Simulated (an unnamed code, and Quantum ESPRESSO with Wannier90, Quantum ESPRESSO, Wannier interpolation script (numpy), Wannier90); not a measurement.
# NbRu: Hall conductivities by two programs

The same cell of NbRu goes through two programs. Which numbers are robust?

Main program and level: unnamed code, and Quantum ESPRESSO with Wannier90; PBE, plane waves, spinors with spin–orbit coupling; Wannier interpolation.

### Step 1. The structure

Symmetry: P4/mmm, No. 123, tetragonal system. Conventional cell: a = 3.000 Å, b = 3.000 Å, c = 3.380 Å, α = 90.00°, β = 90.00°, γ = 90.00°. Nearest to Nb lie 8 Ru at 2.71 Å and 4 Nb at 3.00 Å. Nearest to Ru lie 8 Nb at 2.71 Å and 4 Ru at 3.00 Å. Farther neighbours are not listed.

The cell is taken from the Crystallography Open Database. 

### Step 2. Self-consistent run, the unnamed code

A spin Hall current needs spin–orbit coupling here, so the states are spinors from the start. The run fixes the density and the energy scale for the windows of the Wannier step. A path through the zone is solved too, as a test for the model.

The input, input.yaml:

```yaml
crystal:
  lattice:
    - [3.0, 0.0, 0.0]
    - [0.0, 3.0, 0.0]
    - [0.0, 0.0, 3.38]
  atoms:
    - { symbol: Nb, position: [0.0, 0.0, 0.0] }
    - { symbol: Ru, position: [0.5, 0.5, 0.5] }
kpoints:
  mp_grid: { grid: [7, 7, 6] }
  band_path:
    path:
      - [0.0, 0.0, 0.0]
      - [0.0, 0.5, 0.0]
      - [0.5, 0.5, 0.0]
      - [0.0, 0.0, 0.0]
      - [0.0, 0.0, 0.5]
      - [0.0, 0.5, 0.5]
    npoints: 15
scf:
  occupations: { method: fermi_dirac, width: 0.05 }
  n_extra_bands: 25
  max_iter: 120
hamiltonian:
  xc: pbe
magnetization:
  noncollinear: true
  spin_orbit: true
output:
  write_bands: true
  eigenvalues: true
checkpoint:
  write: ck
```

On the command line:

```sh
dft run input.yaml --threads 2 --pin off --max-ram 6144MiB --backend cpu --events-out ev --progress --plain --runs-dir out
```

Numbers of over 12 decimals in the logs are rounded to 6 here.

Output:

```text
scf.n_extra_bands = 25 over 29 filled bands (N_el = 29.0): the run solves 54 bands
Engine: dft, aarch64-unknown-linux-gnu
Pseudopotentials: kind: paw_fr
Pseudopotential: Nb, paw_fr, valence charge 13, recommended cutoff 420 eV (normal), Nb.paw#standard-fr
Pseudopotential: Ru, paw_fr, valence charge 16, recommended cutoff 420 eV (normal), Ru.paw#standard-fr
Functional definition: PBE
[...]
k-point 0: bands = [... 25 lower, 19.3735, 20.3605, 20.3605, 21.9599, 21.9599, 23.4211, 23.4211, 25.4936, ... 21 higher]
  k-point 1: bands = [... 25 lower, 19.4875, 20.5003, 20.5003, 21.3725, 21.3725, 23.3170, 23.3170, 24.5927, ... 21 higher]
  k-point 2: bands = [... 25 lower, 19.8103, 20.0495, 20.0495, 20.8634, 20.8634, 22.6926, 22.6926, 23.0099, ... 21 higher]
  k-point 39: bands = [... 25 lower, 19.0272, 19.1529, 19.1529, 21.3714, 21.3714, 22.3847, 22.3847, 24.7659, ... 21 higher]
[key lines of the parts left out:]
SCF converged after 9 iterations
Magnetization: |M| = 0.0000 μB,  M = (+0.0000, +0.0000, +0.0000) μB
Free energy (F): -10433.889262 eV
Fermi energy:    21.710887 eV
```

The job ended after 13 s (2 threads of Arm Neoverse V2, shared host; peak memory 0.45 GiB; 25 s of CPU time).

This step gave:

```yaml
fermi_energy: 21.71 eV
```

The run, held to time reversal, converged; its Fermi energy lies at 21.71 eV on this program's zero.

### Step 3. The Wannier set

The dense sums are done on a tight-binding model made from this coarse mesh. The frozen window covers the Fermi energy, where the model has to be best; the outer window reaches high to give the trial orbitals states to project on.

Trial orbitals: Nb 5s, Nb 5p, Nb 4d, Ru 5s, Ru 5p and Ru 4d (36 spinor functions). The windows are counted from the Fermi energy of the run before: outer to 40.5 eV above it, frozen to 3.0 eV.

input.yaml, the sections that differ from step 2:

```yaml
kpoints:
  mp_grid: { grid: [7, 7, 6] }
checkpoint:
  read: ck
output:
  wannier:
    kmesh: [5, 5, 4]
    projections:
      - { species: Nb, l: s, shell: 5 }
      - { species: Nb, l: p, shell: 5 }
      - { species: Nb, l: d, shell: 4 }
      - { species: Ru, l: s, shell: 5 }
      - { species: Ru, l: p, shell: 5 }
      - { species: Ru, l: d, shell: 4 }
    seedname: w
    disentanglement:
      window: [14.07, 62.24]
      frozen_window: [14.07, 24.71]
      conv_tol: 1.0e-07
      mix: 1.0
    minimise: true
    conv_tol: 1.0e-05
    max_iter: 1500
    write_tb: true
# crystal, scf, hamiltonian, magnetization: as in step 2
```

Output:

```text
Nb: the file doesn't list 5p, so it is added from the neutral free atom; the dataset's partial waves leave at most 1.7e-3 of an orbital's norm unspanned inside its sphere
Ru: the file doesn't list 5p, so it is added from the neutral free atom; the dataset's partial waves leave at most 2.3e-2 of an orbital's norm unspanned inside its sphere
[...]
Crystal: 2 atoms, lattice volume = 30.420 Å³
[...]
WARN: <dir> 1542 periodic images of 1542 elements of H(R) lie 4.88e-4 to 1.95e-3 Å beyond their element's nearest image, near the 9.77e-4 Å window within which an element is shared among its images; whether they share it moves the interpolated H(k) by 4.3e-2 eV (Frobenius norm, root mean square over the Brillouin zone); at the model's own mesh points H(k) does not change
[key lines of the parts left out:]
SCF converged after 3 iterations
Magnetization: |M| = 0.0000 μB,  M = (+0.0000, +0.0000, +0.0000) μB
Free energy (F): -10433.889262 eV
Fermi energy:    21.710897 eV
```

Elapsed: 51 s, on 2 threads; peak memory 0.82 GiB.

This step gave:

```
gauge-invariant spread                         : 32.42 Å²
total spread                                   : 38.40 Å²
line searches of the spread                    : 33
subspace iterations                            : 169
mean miss of frozen states between mesh points : 0.004070 eV
```

The run warns that some states missed the solver's threshold; the test on the path below shows whether that reached the model.

### Step 4. Berry-phase sums

The spin Berry curvature peaks sharply where spin–orbit coupling splits states near the Fermi energy, so the sum is repeated on finer meshes, and a temperature smooths the occupation step.

A script picks the subspace from the projections, lowers the spread by a short descent, and takes spin and orbital operators from the orthonormalised projections. Pairs of states closer than 0.02 eV are damped in the spin and orbital sums (the key broadening serves the optics alone). Meshes are rounded to multiples of the Wannier mesh, and the results are averaged over the point group, which imposes its zeros and equalities. The tops of the windows are set anew from the energies on the Wannier mesh. 

The input, berry.in:

```
seed = w
model = projections
fermi_energy = 21.71089
temperature = 300
threads = 2
electrons = 13
meshes = 20 20 16  40 40 32  60 60 48
reduce_mesh = true
outer_window = 14.07 60.57
frozen_window = 14.07 24.71
subspace_iterations = 15
spread_steps = 150
start = atomic
broadening = 0.1
bands_file = bands.tsv
path = 0 0 0  0 0.5 0  0.5 0.5 0  0 0 0  0 0 0.5  0 0.5 0.5
check_window = 1.5
```

On the command line:

```sh
python berry.py berry.in
```

Output:

```text
Wannier interpolation of Berry-phase quantities

 bands 88, functions 36, k-points 100 (5 5 4), neighbours 6
 states in the outer window: 62 to 70; frozen: 16 to 22
 subspace: Omega_I = 33.0242 A^2 after 15 iterations; least singular value of the projections 3.14e-02; spread descent 140 steps; share on the trial orbitals 0.9852
 total spread 39.9020 A^2
   n      centre (A)                     spread (A^2)
   1    0.8209   -0.0003    0.0000     1.3025
   2   -0.8208    0.0003    0.0000     1.3025
   3    0.0000    0.0000    0.8806     1.2217
   4    0.0000    0.0000   -0.8807     1.2217
   5   -0.8208    0.0003    0.0000     1.3027
   6    0.8208   -0.0003    0.0000     1.3028
[...]
sums are averaged over 32 operations of the point group (16 with time reversal)
 Fermi level of the model for 13 electrons at 300 K: 21.7103 eV (-1 meV from the typed one)

 bands on the path within 1.5 eV of the Fermi level: miss against the run's own, r.m.s. 41.0 meV, largest 234 meV (864 levels)
 model ready after 24 s

 anomalous Hall conductivity at the Fermi level (S/cm)
   mesh            T = 0: yz          zx          xy    |  T: yz          zx          xy       seconds   points summed
   20   20   16          0.0         0.0         0.0  |         0.0         0.0         0.0       8.1      6400
   40   40   32          0.0         0.0         0.0  |         0.0         0.0         0.0       9.5      7500
   60   60   48          0.0         0.0         0.0  |         0.0         0.0         0.0      25.9     19600
 mesh 20 20 16: spin Hall z:xy x:yz y:zx      54.8      44.3      95.8; orbital    4436.8    2801.8    3038.0; Nernst   0.000   0.000   0.000
 mesh 40 40 32: spin Hall z:xy x:yz y:zx      69.7      51.7     113.5; orbital    4450.1    2893.2    3256.1; Nernst   0.000   0.000   0.000
 mesh 60 60 48: spin Hall z:xy x:yz y:zx      41.3      78.3      97.9; orbital    4415.1    2837.6    3239.2; Nernst   0.000   0.000   0.000
 largest part removed by the averaging on the shifted mesh 20 20 16 (noise of model and mesh): ahc 0, shc 22, ohc 104

 at the Fermi level, T = 300 K: states below 13.000, density of states 2.305 /eV a cell
[...]
plasma energies xx yy zz (eV):    7.546    7.546    7.419
[...]
spin Hall conductivity ((hbar/e) S/cm); rows current, columns field
   x         0.0        0.0        0.0
             0.0        0.0       78.3
             0.0      -97.9        0.0
   y         0.0        0.0      -78.3
             0.0        0.0        0.0
            97.9        0.0        0.0
   z         0.0       41.3        0.0
           -41.3        0.0        0.0
             0.0        0.0        0.0
 orbital (atom-centred) Hall conductivity ((hbar/e) S/cm); rows current, columns field
   x         0.0        0.0        0.0
             0.0        0.0     2837.6
             0.0    -3239.2        0.0
   y         0.0        0.0    -2837.6
             0.0        0.0        0.0
          3239.2        0.0        0.0
   z         0.0     4415.1        0.0
         -4415.1        0.0        0.0
             0.0        0.0        0.0
[...]
done after 68 s
```

Run time: 68 s. Hardware: 2 threads; peak memory 0.45 GiB; 1.9 min of CPU time.

The model follows the run's bands within 1.5 eV of the Fermi energy to 41 meV r.m.s. and 234 meV at worst, inside the 50 and 400 meV that were set as limits.

On the meshes from coarse to fine the spin Hall component z:xy at 300 K reads 55, 70 and 41 (hbar/e) S/cm. The last step changes it by about 69 %, so the sum is not converged.

T = 300 K, mesh [60, 60, 48]. The spin Hall conductivity by shift of the Fermi energy, zero at the neutral filling; values in (hbar/e) S/cm:

```tsv
shift of the Fermi energy (eV)	z:xy	x:yz	y:zx
-1.50	-19.1	13.3	-21.9
-1.40	65.6	41.9	43.5
-1.35	39.5	51.3	83.9
-1.25	-53	74.1	160
-1.20	-84.4	85.3	164
-1.10	-96.8	143	166
-1.00	-60.4	210	181
-0.95	-40.3	205	163
-0.85	-16.3	217	195
-0.75	-1.2	546	523
-0.70	9.9	597	567
-0.60	31.6	521	504
-0.55	32.1	373	364
-0.45	33.6	234	215
-0.35	46.4	169	158
-0.30	47.9	149	130
-0.20	50.1	109	85.8
-0.10	48.4	95	99.4
-0.05	46.7	87.1	101
0.00	41.3	78.3	97.9
0.05	32.6	70.9	96.4
0.10	34.6	56.2	95.2
0.20	57	24.3	59.5
0.30	80.9	25	35
0.35	107	-1.5	17.1
0.45	128	-98.6	-82.2
0.55	105	-237	-231
0.60	106	-190	-191
0.70	294	-78.2	-72.2
0.75	455	-13.2	8.6
0.85	696	71.3	67.5
0.95	595	53.2	79.1
1.00	511	24	77.5
1.10	432	-72.8	38.3
1.20	420	-147	-30.5
1.25	454	-139	-42.4
1.35	459	-144	-66.8
1.40	356	-124	-38.6
1.50	440	89	142
```

### Step 5. The state with spin–orbit coupling, Quantum ESPRESSO

The second program starts from the same cell.

The input, scf.in:

```
&control
  calculation = 'scf', prefix = 'w', outdir = './tmp', pseudo_dir = './pseudo'
/
&system
  ibrav = 0, nat = 2, ntyp = 2
  ecutwfc = 71
  occupations = 'smearing', smearing = 'fd', degauss = 0.003675
  nbnd = 55
  noncolin = .true., lspinorb = .true.
/
&electrons
  conv_thr = 1e-09, mixing_beta = 0.4, mixing_mode = 'plain', electron_maxstep = 100
/
CELL_PARAMETERS angstrom
 3.00000000 0.00000000 0.00000000
 0.00000000 3.00000000 0.00000000
 0.00000000 0.00000000 3.38000000
ATOMIC_SPECIES
 Nb 1.0 Nb.upf
 Ru 1.0 Ru.upf
ATOMIC_POSITIONS crystal
 Nb 0.00000000 0.00000000 0.00000000
 Ru 0.50000000 0.50000000 0.50000000
K_POINTS automatic
 7 7 6 0 0 0
```

On the command line:

```sh
OMP_NUM_THREADS=1 mpirun -n 2 pw.x -nk 2 -in scf.in > scf.out
```

Output:

```text
[excerpt: banner, timings and solver notes left out]
Program PWSCF v.7.5 starts
     bravais-lattice index     =            0
     lattice parameter (alat)  =       5.6692  a.u.
     unit-cell volume          =     205.2843 (a.u.)^3
     number of atoms/cell      =            2
     number of atomic types    =            2
     number of electrons       =        29.00
     number of Kohn-Sham states=           55
[...]
Called by electrons:
     Called by c_bands:
     Called by *egterg:
     Called by h_psi:
     General routines
     Parallel routines
=------------------------------------------------------------------------------=
   JOB DONE.
=------------------------------------------------------------------------------=
=------------------------------------------------------------------------------=
   JOB DONE.
=------------------------------------------------------------------------------=
[key lines of the parts left out:]
!    total energy              =    -326.74832120 Ry
the Fermi energy is    21.9256 ev
convergence has been achieved in  10 iterations
```

Read from the output:

```
Fermi energy : 21.93 eV
```

The run, held to time reversal, converged; its Fermi energy lies at 21.93 eV on this program's zero.

### Step 6. Non-self-consistent run

This interface needs every point of a uniform mesh, without symmetry, and many empty states for the outer window.

The input, nscf.in:

```
&control
  calculation = 'nscf', prefix = 'w', outdir = './tmp', pseudo_dir = './pseudo', verbosity = 'low'
/
&system
  ibrav = 0, nat = 2, ntyp = 2
  ecutwfc = 71
  occupations = 'smearing', smearing = 'fd', degauss = 0.003675
  nbnd = 90
  noncolin = .true., lspinorb = .true.
  nosym = .true., noinv = .true.
/
&electrons
  conv_thr = 1e-09, mixing_beta = 0.4, mixing_mode = 'plain', electron_maxstep = 100, diago_full_acc = .true.
/
CELL_PARAMETERS angstrom
 3.00000000 0.00000000 0.00000000
 0.00000000 3.00000000 0.00000000
 0.00000000 0.00000000 3.38000000
ATOMIC_SPECIES
 Nb 1.0 Nb.upf
 Ru 1.0 Ru.upf
ATOMIC_POSITIONS crystal
 Nb 0.00000000 0.00000000 0.00000000
 Ru 0.50000000 0.50000000 0.50000000
K_POINTS crystal
100
 0.0000000000 0.0000000000 0.0000000000 0.01000000
 0.0000000000 0.0000000000 0.2500000000 0.01000000
 0.0000000000 0.0000000000 0.5000000000 0.01000000
 ... (the rest of the uniform mesh)
```

On the command line:

```sh
OMP_NUM_THREADS=1 mpirun -n 2 pw.x -nk 2 -in nscf.in > nscf.out
```

Output:

```text
[excerpt: banner, timings and solver notes left out]
[banner, memory and clock lines left out]
     bravais-lattice index     =            0
     lattice parameter (alat)  =       5.6692  a.u.
     unit-cell volume          =     205.2843 (a.u.)^3
     number of atoms/cell      =            2
     number of atomic types    =            2
     number of electrons       =        29.00
     number of Kohn-Sham states=           90
     kinetic-energy cutoff     =      71.0000  Ry
     charge density cutoff     =     284.0000  Ry
[...]
Dense  grid:    16543 G-vectors     FFT dimensions: (  32,  32,  36)
     The potential is recalculated from file :
     ./tmp/w.save/charge-density
     Starting wfcs are   40 randomized atomic wfcs +   50 random wfcs
     Band Structure Calculation
     End of band structure calculation
     Number of k-points >= 100: set verbosity='high' to print the bands.
     the Fermi energy is    21.8641 ev
     (compare with:    21.9256 eV, computed in scf)
     XML data file, pseudopotentials, collected wavefunctions
```

Hardware: 2 MPI ranks.

### Step 7. Overlaps, projections and spin matrices

Overlaps between neighbouring points give spreads and the position operator; the spin matrices serve the spin current.

The input, pw2wan.in:

```
&inputpp
  outdir = './tmp', prefix = 'w', seedname = 'w'
  write_mmn = .true., write_amn = .true., write_spn = .true., spn_formatted = .true.
/
```

On the command line:

```sh
OMP_NUM_THREADS=1 mpirun -n 2 pw2wannier90.x -in pw2wan.in > pw2wannier90.out
```

Output:

```text
[excerpt: banner, timings and solver notes left out]
[banner, memory and clock lines left out]
     Reading nscf_save data
     ./tmp/w.save/
     IMPORTANT: XC functional enforced from input :
     Exchange-correlation= PBE
                           (   1   4   3   4   0   0   0)
     Any further DFT definition will be discarded
     Please, verify this is what you really want
     Reading collected, re-writing distributed wavefunctions
      Spin CASE ( non-collinear )
  Wannier mode is: standalone
  -----------------
  *** Reading nnkp
  -----------------
[...]
0.000000    0.000000    0.000000  1  1  1    1.000000
[... cut ...]
  *** Compute  A projections
  Number of local k points =      100
  AMN calculated
  ---------------
  *** Compute  M
  ---------------
  Number of local k points =      100
  MMN calculated
  ------------------
  *** Compute  Spin
  ------------------
  Number of local k points =      100
  SPIN calculated
  *** Orbital terms are not computed
  *** SHC terms are not computed
  ----------------
  *** Write bands
  ----------------
  *** Plot info is not printed
  *** Parity info is not printed
  ------------
  *** Stop pp
  ------------
     Internal routines:
     Internal routines:
```

### Step 8. Wannier90

The subspace is chosen for smoothness across the zone with the frozen states kept; with no localisation steps the functions are the projections of the trial orbitals on that subspace.

The input, w.win:

```
num_wann = 36
num_bands = 74
exclude_bands = 1-16
dis_win_max = 64.08
dis_froz_max = 24.93
dis_num_iter = 100
dis_conv_tol = 1e-7
dis_mix_ratio = 0.8
num_iter = 0
conv_tol = 1e-6
conv_window = 4
num_print_cycles = 50
guiding_centres = true
spinors = true
spn_formatted = true
write_u_matrices = true
begin projections
f=0.000000,0.000000,0.000000:s;p;d
f=0.500000,0.500000,0.500000:s;p;d
end projections
begin unit_cell_cart
ang
 3.00000000 0.00000000 0.00000000
 0.00000000 3.00000000 0.00000000
 0.00000000 0.00000000 3.38000000
end unit_cell_cart
begin atoms_frac
Nb 0.00000000 0.00000000 0.00000000
Ru 0.50000000 0.50000000 0.50000000
end atoms_frac
mp_grid = 5 5 4
begin kpoints
 0.0000000000 0.0000000000 0.0000000000
 0.0000000000 0.0000000000 0.2500000000
 0.0000000000 0.0000000000 0.5000000000
 ... (the rest of the uniform mesh)
end kpoints
```

On the command line:

```sh
OMP_NUM_THREADS=1 mpirun -n 2 wannier90.x w > wannier90.out
```

Output:

```text
[excerpt: banners, tables of k-points and intermediate centres left out]
                                    SYSTEM
                                    ------
                              Lattice Vectors (Ang)
                    a_1     3.000000   0.000000   0.000000
                    a_2     0.000000   3.000000   0.000000
                    a_3     0.000000   0.000000   3.380000
                   Unit Cell Volume:      30.42000  (Ang^3)
                        Reciprocal-Space Vectors (Ang^-1)
                    b_1     2.094395   0.000000   0.000000
[...]
 All done: wannier90 exiting
```

Wannier90's subspace iteration was stopped at its cap, which is common practice; the check of the interpolation is the first test of the model.

Numbers from this step:

* gauge-invariant spread: 32.00 Å²
* diagonal spread: 2.90e-4 Å²
* off-diagonal spread: 22.28 Å²
* total spread: 54.28 Å²

Interpolated by postw90 (geninterp) along a path through the zone, the model misses the run's bands near the Fermi energy by 25 meV r.m.s. (158 meV at most).

[end of part 1 of 2]

[Logs and program files are shortened in this print: banners, set-up blocks, solver, clock and traceback lines can be left out without a mark of their own.]

[Logs are printed without paths, hosts, clocks, repeated set-up lines and the standing remarks that a program may print on its own settings, such as how far it seeks lower states.]

[Hosts, paths, dates, database ids (printed as entryN), source tags and the programs' standing remarks are cut or masked in the printed files.]

[Where a cell is said to come from a database of computed structures, the database is the Materials Project.]

[Lattice constants of own cells that a recipe calls measured were typed without a cited source.]
